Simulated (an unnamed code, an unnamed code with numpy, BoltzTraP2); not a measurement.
# Strain and the band edges of NaCoO2, part 2 of 2

Wanted: volume and shear deformation potentials of NaCoO2, with elastic constants from the same runs. The cell was relaxed beforehand at this level; its volume lies 13.0 % under that of the starting entry.

unnamed code; DFT PBEsol, scalar-relativistic, plane waves, PAW.

So far. Step 5 (Strained cell: uniform, -0.5 %): The pressure is 2.32 GPa.

## Step 9: Strained cell: along z, -0.5 %

The same strain reversed: the difference of the two runs gives the linear term.

File input.yaml:

```yaml
crystal:
  lattice:
    - [1.4363629891, 0.8292845584, 5.2317887496]
    - [-1.4363629891, 0.8292845584, 5.2317887496]
    - [0.0, -1.6585691169, 5.2317887496]
  atoms:
    - { symbol: Na, position: [0.8303788645, 0.8303788645, 0.8303788645] }
    - { symbol: Co, position: [0.000879963, 0.000879963, 0.000879963] }
    - { symbol: O, position: [0.605488323, 0.605488323, 0.605488323] }
    - { symbol: O, position: [0.3956088495, 0.3956088495, 0.3956088495] }
kpoints:
  mp_grid: { grid: [9, 9, 9] }
hamiltonian:
  xc: pbesol
scf:
  occupations: { method: gaussian, width: 0.01 }
  n_extra_bands: 7
output:
  forces: true
  stress: true
  eigenvalues: true
  eigenstates:
    kpoints:
      - [-0.156376136, -0.418988097, -0.418988097]
      - [-0.418988097, -0.156376136, -0.418988097]
      - [-0.418988097, -0.418988097, -0.156376136]
      - [-0.34362618, 0.491999435, 0.491999435]
      - [0.491999435, -0.34362618, 0.491999435]
      - [0.491999435, 0.491999435, -0.34362618]
  write_potential: true
  volumetric_format: npy
relax:
  adjacent_minimum: "off"
  f_tol: 0.002
  max_steps: 30
```

On the command line:

```sh
$ dft run input.yaml --threads 2 --pin off --max-ram 5120MiB --backend cpu --events-out ev --progress --plain --runs-dir out
```

Numbers of over 12 decimals in the logs are rounded to 6 here.

Output:

```text
[...]
Crystal: 4 atoms, lattice volume = 37.391 Å³
Basis set: ecut = 420 eV, 737 PW (Γ), FFT grids on a1−a2, a2, −a2+a3, exchange–correlation on 40×80×40 points (8 copies of the dense FFT grid, shifted against one another)
Bands: 26, of which v1, the nominal top of the filled ones, is band 19 counted from 1 (18 counted from 0)
Symmetry: 6 space group operations
[...]
--- Relaxed structure (4 steps of the walk, 4 accepted, 0 SCFs on fresh bases) ---
  F+E_penalty+E_count = -7690.76266946 eV   max|allowed force component| = 9.152e-4 eV/Å
  atoms:
    - { symbol: Na, position: [0.830353, 0.830353, 0.830353] }
    - { symbol: Co, position: [0.000906842, 0.000906842, 0.000906842] }
    - { symbol: O, position: [0.605331, 0.605331, 0.605331] }
    - { symbol: O, position: [0.395765, 0.395765, 0.395765] }
[key lines of the parts left out:]
SCF converged after 3 iterations
Free energy (F): -7690.762669 eV
Fermi energy:    11.535094 eV
P = ⅓ Tr σ = 0.6619 GPa (6.619 kbar)
```

The job ended after 18 s (2 threads of Intel Xeon Platinum 8488C (Sapphire Rapids), shared host; peak memory 0.44 GiB).

From the run's Fermi level; bands 1 to 19 are filled. Levels at the listed points:

| k1 | k2 | k3 | band 17 (eV) | band 18 (eV) | band 19 (eV) | band 20 (eV) | band 21 (eV) | band 22 (eV) |
| --- | --- | --- | --- | --- | --- | --- | --- | --- |
| -0.1564 | -0.419 | -0.419 | -1.453 | -0.9504 | -0.5194 | 0.3919 | 1.385 | 5.476 |
| -0.419 | -0.1564 | -0.419 | -1.453 | -0.9504 | -0.5194 | 0.3919 | 1.385 | 5.476 |
| -0.419 | -0.419 | -0.1564 | -1.453 | -0.9504 | -0.5194 | 0.3919 | 1.385 | 5.476 |
| -0.3436 | 0.492 | 0.492 | -1.447 | -1.145 | -0.4378 | 0.7637 | 1.443 | 5.003 |
| 0.492 | -0.3436 | 0.492 | -1.447 | -1.145 | -0.4378 | 0.7637 | 1.443 | 5.003 |
| 0.492 | 0.492 | -0.3436 | -1.447 | -1.145 | -0.4378 | 0.7637 | 1.443 | 5.003 |

## Step 10: Deformation potentials

Levels of different cells share no zero. Differences between bands need none; single edges are taken against a deep semicore band.

This step: DFT PBEsol, scalar-relativistic, plane waves, PAW (unnamed code with numpy post-processing).

Numbers from this step:

```yaml
modulus_for_uniform_scaling_voigt: 149.3 GPa
conduction_volume_potential: -2.469 eV, from the deepest semicore band
valence_volume_potential: -0.615 eV, from the deepest semicore band
longitudinal_constants: 313.7, 313.7, 261.2 GPa, along x, y and z of the run's Cartesian frame, ions relaxed
effective_acoustic_potentials: 2.56, 0.9 eV, electrons and holes, as the scattering model takes them: the volume part, with a shear part where a uniaxial potential or b and d were obtained; below cubic symmetry the r.m.s. over the strain directions that were run, each counted once
bulk_modulus: 146.8 GPa
volume_deformation_potential_of_the_gap: -1.854 eV, dE_gap/dlnV
pressure_coefficient_of_the_gap: 11.9 meV/GPa
```

Central differences at +-0.005; hydro per unit volume strain; mean over a degenerate set; potential at the nuclei: smooth potential under a Gaussian of 0.2 Å, mean over atoms; neither reference gives absolute potentials. Deformation, by row:

| strain | band | point | kx (Å⁻¹) | ky (Å⁻¹) | kz (Å⁻¹) | dE/d(strain), from the electrostatic potential at the nuclei (eV) | the same from the deepest semicore band (eV) | lowest branch less the mean (eV) | highest branch less the mean (eV) |
| --- | --- | --- | --- | --- | --- | --- | --- | --- | --- |
| hydro | conduction | (0.16,0.42,0.42) | 0.574 | 0.332 | -0.396 | - | -2.469 | - | - |
| hydro | valence | (0.34,0.51,0.51) | 0.36 | 0.208 | -0.542 | - | -0.615 | - | - |
| xx | conduction | (0.16,0.42,0.42) | 0.574 | 0.332 | -0.396 | - | -3.417 | - | - |
| xx | conduction | (0.16,0.42,0.42) | 0 | -0.663 | -0.396 | - | -0.893 | - | - |
| xx | valence | (0.34,0.51,0.51) | 0.36 | 0.208 | -0.542 | - | -0.355 | - | - |
| xx | valence | (0.34,0.51,0.51) | 0 | -0.415 | -0.542 | - | -0.208 | - | - |
| zz | conduction | (0.16,0.42,0.42) | 0.574 | 0.332 | -0.396 | - | -2.254 | - | - |
| zz | valence | (0.34,0.51,0.51) | 0.36 | 0.208 | -0.542 | - | -1.234 | - | - |

One per cent more volume, by uniform scaling, moves the gap of 0.82 eV by -19 meV.

## Step 11: What came out

```
modulus for uniform scaling (Voigt)     : 149.3 GPa
conduction volume potential             : -2.469 eV, from the deepest semicore band
valence volume potential                : -0.615 eV, from the deepest semicore band
longitudinal constants                  : 313.7, 313.7, 261.2 GPa, along x, y and z of the run's Cartesian frame, ions relaxed
effective acoustic potentials           : 2.56, 0.9 eV, electrons and holes, as the scattering model takes them: the volume part, with a shear part where a uniaxial potential or b and d were obtained; below cubic symmetry the r.m.s. over the strain directions that were run, each counted once
bulk modulus                            : 146.8 GPa
volume deformation potential of the gap : -1.854 eV, dE_gap/dlnV
pressure coefficient of the gap         : 11.9 meV/GPa
```

In words: The gap changes by -1.85 eV per unit of uniform volume strain, and by 12 meV per GPa of hydrostatic pressure. Uniform shrinking of the cell opens the gap. Differences between bands need no reference. Shifts of a single edge depend on the reference, and the one used here is not absolute. The run has no spin, although the cell holds d or f elements that can carry moments. A valley off the symmetry points is so flat that its masses mean little at room temperature. Heavy hole masses rest on level differences of a few meV, which the changing plane-wave count disturbs at this cutoff; they can be off by a quarter. Below cubic symmetry pressure strains the axes unequally, so the pressure coefficient is built from the potentials along the axes and differs from −a/B.

[Launcher and loader lines and one remark on files are left out of these logs.]

[Logs are printed without paths, hosts, clocks, repeated set-up lines and the standing remarks that a program may print on its own settings, such as how far it seeks lower states.]

[Hosts, paths, dates, database ids (printed as entryN), source tags and the programs' standing remarks are cut or masked in the printed files.]
